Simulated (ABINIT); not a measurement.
Computed results, one entry a study.

### Rb (Im-3m): phonons and their coupling to the electrons

The structure is cubic, space group Im-3m (No. 229). Conventional cell: a = 5.677 Å, b = 5.677 Å, c = 5.677 Å, α = 90.00°, β = 90.00°, γ = 90.00°.

* method: DFT PBE, scalar-relativistic, plane waves, PseudoDojo norm-conserving pseudopotentials
* program: ABINIT 10.8.3
* settings of one run: cutoff 20 Ha, 8×8×8 k-mesh, nonlocal form Legendre, Gaussian occupations, smearing width 0.01 Ha, tolvrs 1.00e-10, 4×4×4 q-mesh
* notes: The database entry behind the starting cell lists a temperature near 78 K. The program’s warnings: ASR/=0 not allowed with q/=0 => ASR reset to 0 locally 
. These are harmonic frequencies at zero temperature: anharmonic shifts and linewidths and thermal expansion are left out. In a metal the frequencies hang on the k mesh and the smearing, most of all near Kohn anomalies.
* space group after relaxation: Im-3m
* volume per atom: 91.5 Å³
* q mesh: 4×4×4
* lowest mode on the q mesh (acoustic ones at the zone centre apart): 6.59 cm⁻¹
* zero-point energy per atom: 5.68 meV
* heat capacity at 300 K: 24.9 J/(mol atoms K)
* vibrational entropy at 300 K: 74.9 J/(mol atoms K)
* electron-phonon coupling constant: 0.195
* logarithmic mean frequency weighted by the coupling: 32.6 K
* density of states at the Fermi level: 0.911 states/eV/cell
* imaginary modes on the q mesh: none

The electron-phonon coupling of Rb (Im-3m) is weak, λ = 0.19 with ω_log = 33 K; the meshes were not tested. Rb (Im-3m) is dynamically stable on the 4×4×4 mesh; its spectrum reaches 47 cm⁻¹.

Wall times in the study that this comes from, which may hold more runs than are used here (ABINIT, PBE, Rb, 1 atom), on shared hosts:

| run | k-mesh | cutoff | q-mesh | hardware | runs | wall time |
| --- | --- | --- | --- | --- | --- | --- |
| single point | 4×4×4 | 20 Ha | – | 4 MPI ranks of Intel Xeon Platinum 8488C (Sapphire Rapids) | 1 | 4.9 s |
| relax cell and atoms | 8×8×8 | 26 Ha | – | 4 MPI ranks of Intel Xeon Platinum 8488C (Sapphire Rapids) | 1 | 47 s |
| single point | 8×8×8 | 20 Ha | – | 4 MPI ranks of Intel Xeon Platinum 8488C (Sapphire Rapids) | 1 | 9.2 s |
| zone-centre linear response | 8×8×8 | 20 Ha | – | 4 MPI ranks of Intel Xeon Platinum 8488C (Sapphire Rapids) | 1 | 15 s |
| phonons by linear response | 8×8×8 | 20 Ha | 4×4×4 | 4 MPI ranks of Intel Xeon Platinum 8488C (Sapphire Rapids) | 1 | 17 min |
| phonon dispersion | 8×8×8 | 20 Ha | 4×4×4 | 1 thread of Intel Xeon Platinum 8488C (Sapphire Rapids) | 1 | 0.74 s |
| phonon density of states | 8×8×8 | 20 Ha | 4×4×4 | 1 thread of Intel Xeon Platinum 8488C (Sapphire Rapids) | 1 | 0.73 s |
| non-self-consistent bands | 24×24×24 | 20 Ha | – | 4 MPI ranks of Intel Xeon Platinum 8488C (Sapphire Rapids) | 1 | 55 s |
| electron-phonon coupling | 24×24×24 | 20 Ha | 4×4×4 | 4 MPI ranks of Intel Xeon Platinum 8488C (Sapphire Rapids) | 3 | 2.4 to 8.7 min each |

Each time is that of one step. Some steps read the files of earlier runs, which need not all be listed here.

[Hosts, paths, dates, database ids (printed as entryN), source tags and the programs' standing remarks are cut or masked in the printed files.]
